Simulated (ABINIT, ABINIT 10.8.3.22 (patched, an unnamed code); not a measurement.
**Quasiparticle gap of LiHF2 (C2/m) in ABINIT**

Wanted: ground state, empty states, screening and self-energy for LiHF2 (C2/m).

Program: ABINIT 10.8.3.22 (patched build). Level of theory: PBEsol and many-body steps on it, plane waves. Results are calculated unless marked as measured.

Report form: the programs' logs are mostly left out.

**1. Starting point**

The structure is monoclinic, space group C2/m (No. 12). Conventional cell: a = 5.095 Å, b = 3.070 Å, c = 4.903 Å, α = 90.00°, β = 121.02°, γ = 90.00°. Nearest to Li lie 6 F at 2.00 to 2.04 Å. Nearest to H lie 2 F at 1.14 Å. Nearest to F lie 1 H at 1.14 Å and 3 Li at 2.00 to 2.04 Å. Farther neighbours and most contacts between anions are not listed.

As a file:

```cif
data_structure
_symmetry_space_group_name_H-M 'C2/m'
_symmetry_Int_Tables_number 12
_cell_length_a 5.0950
_cell_length_b 3.0698
_cell_length_c 4.9029
_cell_angle_alpha 90.000
_cell_angle_beta 121.024
_cell_angle_gamma 90.000
_cell_volume 65.71
loop_
_atom_site_label
_atom_site_type_symbol
_atom_site_symmetry_multiplicity
_atom_site_Wyckoff_symbol
_atom_site_fract_x
_atom_site_fract_y
_atom_site_fract_z
_atom_site_occupancy
Li1 Li 2 a 0.00000 0.00000 0.00000 1
H1 H 2 c 0.00000 0.00000 0.50000 1
F1 F 4 i 0.70980 0.50000 0.75070 1
```

The cell and positions are those that the Materials Project relaxed with its own functionals (PBE, PBE+U or r2SCAN), kept fixed.

**2. Ground state**

This step: ABINIT 10.8.3.22 (patched build); DFT, PBEsol, plane waves, norm-conserving pseudopotentials.

The ground-state density comes first.

File run.abi:

```
acell 3*1.0 Angstrom
rprim 
  2.547496000000 -1.534899000000 0.000000000000
  2.547496000000 1.534899000000 0.000000000000
  -2.526944000000 -0.000000000000 4.201520000000
ntypat 3
znucl 3 1 9
natom 4
typat 1 2 3 3
xred 
  0.000000000000 0.000000000000 0.000000000000
  0.000000000000 0.000000000000 0.500000000000
  0.209803000000 0.209803000000 0.750702000000
  0.790197000000 0.790197000000 0.249298000000
pp_dirpath "pseudos"
pseudos "Li.upf, H.upf, F.upf"
ecut 36
ngkpt 8 8 6
nshiftk 1
shiftk 0 0 0
kptopt 1
chksymbreak 0
nband 15
occopt 1
tolvrs 1e-10
nstep 60
prtwf 0
optforces 0
optstress 0
indata_prefix "in"
outdata_prefix "out"
tmpdata_prefix "tmp"
```

Launch:

```console
$ abinit run.abi > log
```

Run time: 96 s. Hardware: 1 MPI rank of Arm Neoverse V2, shared host; peak memory 0.12 GiB.

Numbers from this step:

* total energy: -1551.6099 eV
* gap: 8.405 eV
* k of the valence top: 0.125, 0.125, 0.3333
* k of the conduction bottom: 0, 0, 0
* least direct gap: 8.531 eV

The gap is indirect, with the least direct gap 0.13 eV higher.

**3. Bands along the symmetry lines**

The cheap functional maps the bands first; the places of the edges decide which points the dearer methods must see.

File run.abi:

```
acell 3*1.0 Angstrom
rprim 
  2.547496000000 -1.534899000000 0.000000000000
  2.547496000000 1.534899000000 0.000000000000
  -2.526944000000 -0.000000000000 4.201520000000
ntypat 3
znucl 3 1 9
natom 4
typat 1 2 3 3
xred 
  0.000000000000 0.000000000000 0.000000000000
  0.000000000000 0.000000000000 0.500000000000
  0.209803000000 0.209803000000 0.750702000000
  0.790197000000 0.790197000000 0.249298000000
pp_dirpath "pseudos"
pseudos "Li.upf, H.upf, F.upf"
ecut 36
iscf -2
irdden 1
kptopt 0
nkpt 76
kpt 
  0.00000000 0.00000000 0.00000000
  -0.04669799 0.04669799 0.00000000
  -0.09339598 0.09339598 0.00000000
  -0.14009397 0.14009397 0.00000000
  -0.18679196 0.18679196 0.00000000
  -0.23348995 0.23348995 0.00000000
  -0.28018794 0.28018794 0.00000000
  -0.32688593 0.32688593 0.00000000
  -0.37358392 0.37358392 -0.00000000
  -0.62641608 -0.37358392 0.00000000
  -0.61061407 -0.38938593 0.00000000
  -0.59481206 -0.40518794 0.00000000
  -0.57901005 -0.42098995 0.00000000
  -0.56320804 -0.43679196 0.00000000
  -0.54740603 -0.45259397 0.00000000
  -0.53160402 -0.46839598 0.00000000
  -0.51580201 -0.48419799 0.00000000
  -0.50000000 -0.50000000 0.00000000
  -0.43750000 -0.43750000 0.00000000
  -0.37500000 -0.37500000 0.00000000
  -0.31250000 -0.31250000 0.00000000
  -0.25000000 -0.25000000 0.00000000
  -0.18750000 -0.18750000 0.00000000
  -0.12500000 -0.12500000 0.00000000
  -0.06250000 -0.06250000 0.00000000
  0.00000000 0.00000000 0.00000000
  -0.06250000 -0.06250000 0.06250000
  -0.12500000 -0.12500000 0.12500000
  -0.18750000 -0.18750000 0.18750000
  -0.25000000 -0.25000000 0.25000000
  -0.31250000 -0.31250000 0.31250000
  -0.37500000 -0.37500000 0.37500000
  -0.43750000 -0.43750000 0.43750000
  -0.50000000 -0.50000000 0.50000000
  -0.52407588 -0.47592412 0.50000000
  -0.54815177 -0.45184823 0.50000000
  -0.57222765 -0.42777235 0.50000000
  -0.59630353 -0.40369647 0.50000000
  -0.62037942 -0.37962058 0.50000000
  -0.64445530 -0.35554470 0.50000000
  -0.66853119 -0.33146881 0.50000000
  -0.69260707 -0.30739293 0.50000000
  -0.30739293 0.30739293 0.50000000
  -0.26896881 0.26896881 0.50000000
  -0.23054470 0.23054470 0.50000000
  -0.19212058 0.19212058 0.50000000
  -0.15369647 0.15369647 0.50000000
  -0.11527235 0.11527235 0.50000000
  -0.07684823 0.07684823 0.50000000
  -0.03842412 0.03842412 0.50000000
  0.00000000 0.00000000 0.50000000
  0.00000000 0.00000000 0.43750000
  0.00000000 0.00000000 0.37500000
  0.00000000 0.00000000 0.31250000
  0.00000000 0.00000000 0.25000000
  0.00000000 0.00000000 0.18750000
  0.00000000 0.00000000 0.12500000
  0.00000000 0.00000000 0.06250000
  0.00000000 0.00000000 0.00000000
  -0.50000000 0.00000000 0.50000000
  -0.43750000 0.00000000 0.43750000
  -0.37500000 0.00000000 0.37500000
  -0.31250000 0.00000000 0.31250000
  -0.25000000 0.00000000 0.25000000
  -0.18750000 0.00000000 0.18750000
  -0.12500000 0.00000000 0.12500000
  -0.06250000 0.00000000 0.06250000
  0.00000000 0.00000000 0.00000000
  -0.06250000 0.00000000 0.00000000
  -0.12500000 0.00000000 0.00000000
  -0.18750000 0.00000000 0.00000000
  -0.25000000 0.00000000 0.00000000
  -0.31250000 0.00000000 0.00000000
  -0.37500000 0.00000000 0.00000000
  -0.43750000 0.00000000 0.00000000
  -0.50000000 0.00000000 -0.00000000
istwfk *1
nband 16
nbdbuf 2
tolwfr 1e-08
nstep 40
prtwf 0
prtvol 0
indata_prefix "in"
outdata_prefix "out"
tmpdata_prefix "tmp"
```

Launch:

```console
$ abinit run.abi > log
```

Elapsed: 25 s, on 1 MPI rank; peak memory 0.1 GiB.

This step gave:

| Item | Value |
| --- | --- |
| gap | 8.408 eV |
| k of the valence top | 0, 0, 0.5 |
| k of the conduction bottom | 0, 0, 0 |
| least direct gap | 8.531 eV |

The gap is 8.408 eV, +0.003 eV from the run before at this level.

Electronic bands along the path, in eV, zero at the top of the highest filled band:

| point | band 6 | band 7 | band 8 | band 9 | band 10 | band 11 | band 12 | band 13 |
| --- | --- | --- | --- | --- | --- | --- | --- | --- |
| Γ | -0.32 | -0.24 | -0.21 | -0.12 | 8.41 | 12.75 | 17.61 | 18.99 |
| halfway | -1.14 | -0.76 | -0.46 | -0.20 | 10.69 | 14.99 | 16.33 | 17.39 |
| C | -1.59 | -0.86 | -0.59 | -0.32 | 14.07 | 14.12 | 14.84 | 15.37 |
| jump to C2 | -1.59 | -0.86 | -0.59 | -0.32 | 14.07 | 14.12 | 14.84 | 15.37 |
| halfway | -1.35 | -0.74 | -0.62 | -0.17 | 13.31 | 14.19 | 15.23 | 15.27 |
| Y2 | -1.24 | -0.72 | -0.63 | -0.07 | 12.99 | 14.07 | 15.20 | 15.65 |
| halfway | -1.49 | -0.77 | -0.19 | -0.17 | 10.37 | 14.03 | 16.84 | 17.65 |
| Γ | -0.32 | -0.24 | -0.21 | -0.12 | 8.41 | 12.75 | 17.61 | 18.99 |
| halfway | -0.87 | -0.51 | -0.44 | -0.38 | 10.04 | 14.50 | 16.66 | 18.16 |
| M2 | -1.54 | -0.72 | -0.71 | -0.66 | 12.15 | 14.70 | 16.29 | 17.42 |
| halfway | -1.55 | -1.23 | -0.86 | -0.43 | 12.88 | 14.85 | 15.92 | 16.79 |
| D | -1.72 | -1.62 | -0.70 | -0.36 | 14.27 | 14.40 | 14.71 | 16.13 |
| jump to D2 | -1.72 | -1.62 | -0.70 | -0.36 | 14.27 | 14.40 | 14.71 | 16.13 |
| halfway | -1.51 | -0.93 | -0.23 | -0.14 | 11.27 | 13.29 | 16.80 | 17.31 |
| A | -0.53 | -0.42 | -0.11 | 0.00 | 9.59 | 12.28 | 17.04 | 19.19 |
| halfway | -0.46 | -0.37 | -0.15 | -0.07 | 8.99 | 12.48 | 17.47 | 19.08 |
| Γ | -0.32 | -0.24 | -0.21 | -0.12 | 8.41 | 12.75 | 17.61 | 18.99 |
| jump to L2 | -0.98 | -0.61 | -0.39 | -0.32 | 11.58 | 14.21 | 15.98 | 17.32 |
| halfway | -0.67 | -0.56 | -0.28 | -0.20 | 9.94 | 14.25 | 16.49 | 17.88 |
| Γ | -0.32 | -0.24 | -0.21 | -0.12 | 8.41 | 12.75 | 17.61 | 18.99 |
| halfway | -0.92 | -0.72 | -0.56 | -0.11 | 10.20 | 14.05 | 16.92 | 18.17 |
| V2 | -1.45 | -1.12 | -0.92 | -0.14 | 13.43 | 14.29 | 14.84 | 17.04 |

**4. Empty states on the mesh, 4×4×2 mesh, 68 bands**

The sums over transitions need many empty states on a uniform mesh; this step solves for them.

File run.abi:

```
acell 3*1.0 Angstrom
rprim 
  2.547496000000 -1.534899000000 0.000000000000
  2.547496000000 1.534899000000 0.000000000000
  -2.526944000000 -0.000000000000 4.201520000000
ntypat 3
znucl 3 1 9
natom 4
typat 1 2 3 3
xred 
  0.000000000000 0.000000000000 0.000000000000
  0.000000000000 0.000000000000 0.500000000000
  0.209803000000 0.209803000000 0.750702000000
  0.790197000000 0.790197000000 0.249298000000
pp_dirpath "pseudos"
pseudos "Li.upf, H.upf, F.upf"
ecut 36
ngkpt 4 4 2
nshiftk 1
shiftk 0 0 0
kptopt 1
chksymbreak 0
iscf -2
irdden 1
istwfk *1
nband 68
nbdbuf 6
tolwfr 1e-09
nstep 60
prtvol 0
indata_prefix "in"
outdata_prefix "out"
tmpdata_prefix "tmp"
```

Launch:

```console
$ abinit run.abi > log
```

Wall time 31 s (1 MPI rank); peak memory 0.09 GiB.

This step gave:

```
gap                                                           : 8.408 eV
k of the valence top                                          : 0, 0, 0.5
k of the conduction bottom                                    : 0, 0, 0
least direct gap                                              : 8.531 eV
k points computed                                             : 14
lowest point of the top converged band, above the valence top : 75.8272 eV
```

On this mesh the gap is 8.408 eV.

**5. Screening, 4×4×2 mesh, 62 bands, screening to 176.9 eV**

The RPA dielectric matrix is built and inverted for each q.

This step: RPA screening on PBEsol, plane waves, norm-conserving pseudopotentials.

Changes to run.abi since step 4:

```diff
@@ -22,10 +22,11 @@
 chksymbreak 0
-iscf -2
-irdden 1
 istwfk *1
-nband 68
-nbdbuf 6
-tolwfr 1e-09
-nstep 60
-prtvol 0
+occopt 1
+irdwfk 1
+optdriver 3
+nband 62
+ecuteps 6.5
+inclvkb 2
+awtr 1
+symchi 1
 indata_prefix "in"
```

Launch:

```console
$ abinit run.abi > log
```

Wall time 33 s (1 MPI rank); peak memory 0.26 GiB.

This step gave:

```yaml
eps_infinity_with_local_fields_on_this_mesh_along_the_program_s_q_direction: 2.053
the_same_without_local_fields: 2.18
plasma_frequency: 27.48 eV
plane_waves_in_the_screening_matrix: 183
```

Local fields lower ε∞ by 6 %. On a Γ-centred mesh this coarse the value itself is usually too large, while a short band sum pulls it down.

**6. Self-energy, 4×4×2 mesh, 62 bands, screening to 176.9 eV**

The self-energy is evaluated for the states that the input lists, and the levels follow from it, in one-shot runs by the linearised quasiparticle equation.

This step: G0W0 on PBEsol, plane waves, norm-conserving pseudopotentials.

Changes to run.abi since step 5:

```diff
@@ -25,8 +25,17 @@
 irdwfk 1
-optdriver 3
+optdriver 4
 nband 62
+gwcalctyp 0
+ecutsigx 36
+symsigma 1
+nkptgw 2
+kptgw 
+  0.0000000000 0.0000000000 0.5000000000
+  0.0000000000 0.0000000000 0.0000000000
+bdgw 
+  8 11
+  8 11
 ecuteps 6.5
-inclvkb 2
-awtr 1
-symchi 1
+irdscr 1
+ppmodel 1
 indata_prefix "in"
```

Launch:

```console
$ abinit run.abi > log
```

Run time: 11 s. Hardware: 1 MPI rank; peak memory 0.28 GiB.

This step gave:

- G0W0 gap on the points computed: 12.57 eV
- starting gap on the mesh: 8.408 eV
- k of the valence top: 0, 0, 0
- k of the conduction bottom: 0, 0, 0
- Z at the valence top: 0.835
- Z at the conduction bottom: 0.896
- least direct G0W0 gap on the computed points: 12.57 eV

The gap on the mesh goes from 8.41 eV to 12.57 eV, a correction of +4.16 eV.

Limits: finite bands, cutoff and mesh; coarse k mesh. v1 is the top filled band, c1 the lowest empty one. Levels before and after the correction, in eV, zero at the valence-band top of each column:

|  | conduction bottom | valence top |
| --- | --- | --- |
| Kohn-Sham | 8.41 | 0.00 |
| G0W0 | 12.56 | 0.00 |

|  | level | energy (eV) |
| --- | --- | --- |
| Kohn-Sham | Γ v2 | -0.209 |
| Kohn-Sham | Γ v1 | -0.123 |
| Kohn-Sham | Γ c1 | 8.408 |
| Kohn-Sham | Γ c2 | 12.747 |
| G0W0 | Γ v2 | -0.341 |
| G0W0 | Γ v1 | 0.000 |
| G0W0 | Γ c1 | 12.565 |
| G0W0 | Γ c2 | 17.058 |

**7. Where the time went**

Times are wall times on 1 MPI rank of Arm Neoverse V2, shared host, good to a factor of about two.

| step | time | share | memory (GiB) |
| --- | --- | --- | --- |
| ground state | 96 s | 49 % | 0.12 |
| bands along the symmetry lines | 25 s | 13 % | 0.1 |
| empty states on the mesh | 31 s | 16 % | 0.09 |
| screening | 33 s | 17 % | 0.26 |
| self-energy | 11 s | 6 % | 0.28 |

**8. Results**

```
PBEsol gap           : 8.40 eV, indirect
G0W0 gap on the mesh : 12.57 eV
GW settings          : 4×4×2 mesh, 62 bands, screening to 176.9 eV, Godby-Needs plasmon pole
known limits         : not at the basis limit; coarse k mesh
```

In words: G0W0 moves the gap on the mesh from 8.41 eV to 12.57 eV (+4.16 eV), with Z of 0.83 and 0.90 at the edges. Local fields lower the RPA ε∞ on this mesh from 2.18 to 2.05; a Γ-centred mesh this coarse tends to raise both, most where the direct gap is narrow, while a short band sum lowers them. Only 2 of the mesh's irreducible points were corrected, so a valley elsewhere could overtake. The dearest step here is «ground state». Bands and cutoff are finite, so the gap is not at the basis limit. The miss can reach some tenths of an eV and take either sign; the mesh is an error of its own. In the G0W0 run levels were corrected at 2 k points alone, so a gap called «on the mesh» is the least over those, and an edge elsewhere would be missed. The 4×4×2 mesh is coarse for this cell, which bears on the long-range parts of exchange and screening.

[Paths, hosts, dates, memory and timing lines, banners, echoed tables and standing remarks are left out of the program output.]

[Logs are printed without paths, hosts, clocks, repeated set-up lines and the standing remarks that a program may print on its own settings, such as how far it seeks lower states.]

[Runs of the session that timed out or met a known fault of the program may be left out.]

[Hosts, paths, dates, database ids (printed as entryN), source tags and the programs' standing remarks are cut or masked in the printed files.]

[G0W0 gaps are taken among the corrected bands and points alone; a level outside them can change the order at an edge.]

[Where the unnamed code stands beside ABINIT at settings called matched, ABINIT's density can come from a denser mesh and the files from another edition; pairs whose starting gaps differed by over 0.03 eV were left out, so agreement reads better than it is.]
